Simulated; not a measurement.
# Magnetic state of VClO from several starts, part 2 of 2

Wanted: the moments of VClO and the energy of each order that was tried.

Plane-wave spin-polarised DFT; first run at PBEsol with U = 3.2 eV on V d; each input names its own settings.

So far, largest site moment (μB): step 2 (run 1 (ferro ++)) 1.53; step 3 (start 2: antiferro +−) 1.51; step 4 (start 3: antiferro q=(1/2,1/2,0) +−+−) 1.51; step 5 (order 4, typed as antiferro q=(1/2,0,0) +−+−) 1.51.

## Step 6: Order 5, typed as ferro ++

The same order again, its shells started from the orbital state of the lowest run.

input.yaml

```yaml
crystal:
  lattice:
    - [3.3, 0.0, 0.0]
    - [0.0, 3.78, 0.0]
    - [0.0, 0.0, 7.91]
  atoms:
    - { symbol: V, position: [0.0, 0.5, 0.1148], spin: 2.0 }
    - { symbol: V, position: [0.5, 0.0, 0.8852], spin: 2.0 }
    - { symbol: Cl, position: [0.5, 0.5, 0.3279] }
    - { symbol: Cl, position: [0.0, 0.0, 0.6721] }
    - { symbol: O, position: [0.5, 0.5, 0.9542] }
    - { symbol: O, position: [0.0, 0.0, 0.0458] }
magnetization:
  spin_polarized: true
kpoints:
  mp_grid: { grid: [8, 6, 4] }
hamiltonian:
  xc: pbesol
  hubbard:
    occupation_matrices:
      a0_more:
        matrix:
          - [0.9224, 0.0, 0.0, -0.2079, -0.0002]
          - [0.0, 0.2692, -0.0008, 0.0, 0.0]
          - [0.0, -0.0008, 0.141, 0.0, 0.0]
          - [-0.2079, 0.0, 0.0, 0.3271, 0.0003]
          - [-0.0002, 0.0, 0.0, 0.0003, 0.9909]
      a0_less:
        matrix:
          - [0.0961, 0.0, 0.0, 0.0615, -0.0001]
          - [0.0, 0.2107, -0.0003, 0.0, 0.0]
          - [0.0, -0.0003, 0.103, 0.0, 0.0]
          - [0.0615, 0.0, 0.0, 0.1871, -0.0004]
          - [-0.0001, 0.0, 0.0, -0.0004, 0.0774]
      a1_more:
        matrix:
          - [0.9224, 0.0, 0.0, -0.2079, -0.0002]
          - [0.0, 0.2692, -0.0008, 0.0, 0.0]
          - [0.0, -0.0008, 0.141, 0.0, 0.0]
          - [-0.2079, 0.0, 0.0, 0.3271, 0.0003]
          - [-0.0002, 0.0, 0.0, 0.0003, 0.9909]
      a1_less:
        matrix:
          - [0.0961, 0.0, 0.0, 0.0615, -0.0001]
          - [0.0, 0.2107, -0.0003, 0.0, 0.0]
          - [0.0, -0.0003, 0.103, 0.0, 0.0]
          - [0.0615, 0.0, 0.0, 0.1871, -0.0004]
          - [-0.0001, 0.0, 0.0, -0.0004, 0.0774]
    sites:
      - { site: 0, l: d, u_eff: 3.2, starting_ns: [{ spin: up, occupation_matrix: a0_more }, { spin: down, occupation_matrix: a0_less }] }
      - { site: 1, l: d, u_eff: 3.2, starting_ns: [{ spin: up, occupation_matrix: a1_more }, { spin: down, occupation_matrix: a1_less }] }
    projectors: ortho-atomic
scf:
  occupations: { method: fermi_dirac, width: 0.02 }
  lower_state_search: "off"
checkpoint:
  write: ground.run
  compress: false
  write_wavefunctions: false
  write_every: 100000
```

Run with:

```
dft run input.yaml --threads 4 --pin off --max-ram 8192MiB --backend cpu --events-out ev --progress --plain --runs-dir out
```

The job ended after 9.6 s (4 threads of Intel Xeon Platinum 8488C (Sapphire Rapids), shared host; peak memory 0.86 GiB).

The run ends ferromagnetic, with moments up to 1.53 μB.

It ends on the same state as the earlier run of this order.

## Step 7: Run 6 (antiferro +−)

An open shell under U can end in several orbital states, so this order is run again from the occupation matrices of the lowest run so far.

Changes to input.yaml since step 6:

```diff
@@ -7,3 +7,3 @@
     - { symbol: V, position: [0.0, 0.5, 0.1148], spin: 2.0 }
-    - { symbol: V, position: [0.5, 0.0, 0.8852], spin: 2.0 }
+    - { symbol: V, position: [0.5, 0.0, 0.8852], spin: -2.0 }
     - { symbol: Cl, position: [0.5, 0.5, 0.3279] }
@@ -50,3 +50,3 @@
       - { site: 0, l: d, u_eff: 3.2, starting_ns: [{ spin: up, occupation_matrix: a0_more }, { spin: down, occupation_matrix: a0_less }] }
-      - { site: 1, l: d, u_eff: 3.2, starting_ns: [{ spin: up, occupation_matrix: a1_more }, { spin: down, occupation_matrix: a1_less }] }
+      - { site: 1, l: d, u_eff: 3.2, starting_ns: [{ spin: up, occupation_matrix: a1_less }, { spin: down, occupation_matrix: a1_more }] }
     projectors: ortho-atomic
```

The job ended after 12 s (4 threads; peak memory 0.84 GiB; 49 s of CPU time).

The run ends antiferromagnetic, with moments up to 1.51 μB, 4.68 meV an atom above the first run in free energy.

It ends on the same state as the earlier run of this order.

## Step 8: Ranking

Lowest of the starts tried; no proof of the ground state. Ranking, by row:

```
                 typed order        final state  order kept  energy over the lowest (meV an atom)  energy (meV a magnetic atom)  largest moment (μB)  net moment (μB a cell)  atoms
antiferro q=(1/2,1/2,0) +-+-  antiferromagnetic         yes                                     0                             0                 1.51                       0     12
                    ferro ++      ferromagnetic         yes                                 3.706                         11.12                1.531                       4      6
  antiferro q=(1/2,0,0) +-+-  antiferromagnetic         yes                                 4.124                         12.37                1.508                       0     12
                antiferro +-  antiferromagnetic         yes                                 8.387                         25.16                1.507                       0      6
```

## Step 9: Check by the couplings

Couplings from a run on the lowest state (constrained moments), the nearest shells, then any above a tenth of the largest J:

```
pair  distance (Å)  mean J (meV)  range within the shell (meV)
 V–V          3.10          1.65                          0.49
 V–V          3.30         -1.58                             0
 V–V          3.78         -3.12                             0
 V–V          5.02       -0.0197                         0.016
 V–V          5.60        0.0546                        0.0052
 V–V          6.18         0.180                         0.012
 V–V          6.59       0.00605                             0
 V–V          6.60        -0.153                             0
```

With E = −Σ J e·e over ordered pairs, summed pair by pair out to 10.30 Å, the orders cost (meV a magnetic atom):

```
                 typed order  self-consistent  from the couplings
antiferro q=(1/2,1/2,0) +-+-              0.0                 0.0
                    ferro ++             11.1                12.2
  antiferro q=(1/2,0,0) +-+-             12.4                13.3
                antiferro +-             25.2                27.5
```

## Step 10: Outcome

* lowest state found: antiferromagnetic (typed antiferro q=(1/2,1/2,0) +−+−)
* largest site moment in that state: 1.51 μB
* net moment a cell in that state: 0 μB
* next state: ferromagnetic, 11.1 meV a magnetic atom higher

What this shows: Of the runs that finished, the antiferromagnetic state from the start «antiferro q=(1/2,1/2,0) +−+−» lies lowest, with moments up to 1.51 μB, 11 meV a magnetic atom below the next, a ferromagnetic state. The moments on V change by no more than 2 % between the orders, so they keep their size. A coupling run on the lowest state with moments reads a negative rotation (-0.026 meV a cell at q = (0.00, 0.00, 0.33) of its cell, a point of a coarse mesh), so another order, collinear or not, may lie lower; for orders in the ranking the self-consistent energies outweigh this reading. The couplings rank the orders as the self-consistent runs do; the largest miss is 2.29 meV, on an order at 25.2 meV.

To bear in mind: The k meshes of the cells are not all equivalent, which blurs small differences. Only 4 distinct collinear end states were compared; further patterns, canted and longer-period orders are not in the ranking. The cell is a database entry; whether it is the phase that this substance takes at low temperature was not checked, so the results belong to this structure alone. The program's own search for lower states was off in the run that this rests on.

[Logs and program files are shortened in this print: banners, set-up blocks, solver, clock and traceback lines can be left out without a mark of their own.]

[Logs are printed without paths, hosts, clocks, repeated set-up lines and the standing remarks that a program may print on its own settings, such as how far it seeks lower states.]

[Hosts, paths, dates, database ids (printed as entryN), source tags and the programs' standing remarks are cut or masked in the printed files.]

[Where a cell is said to come from a database of computed structures, the database is the Materials Project.]
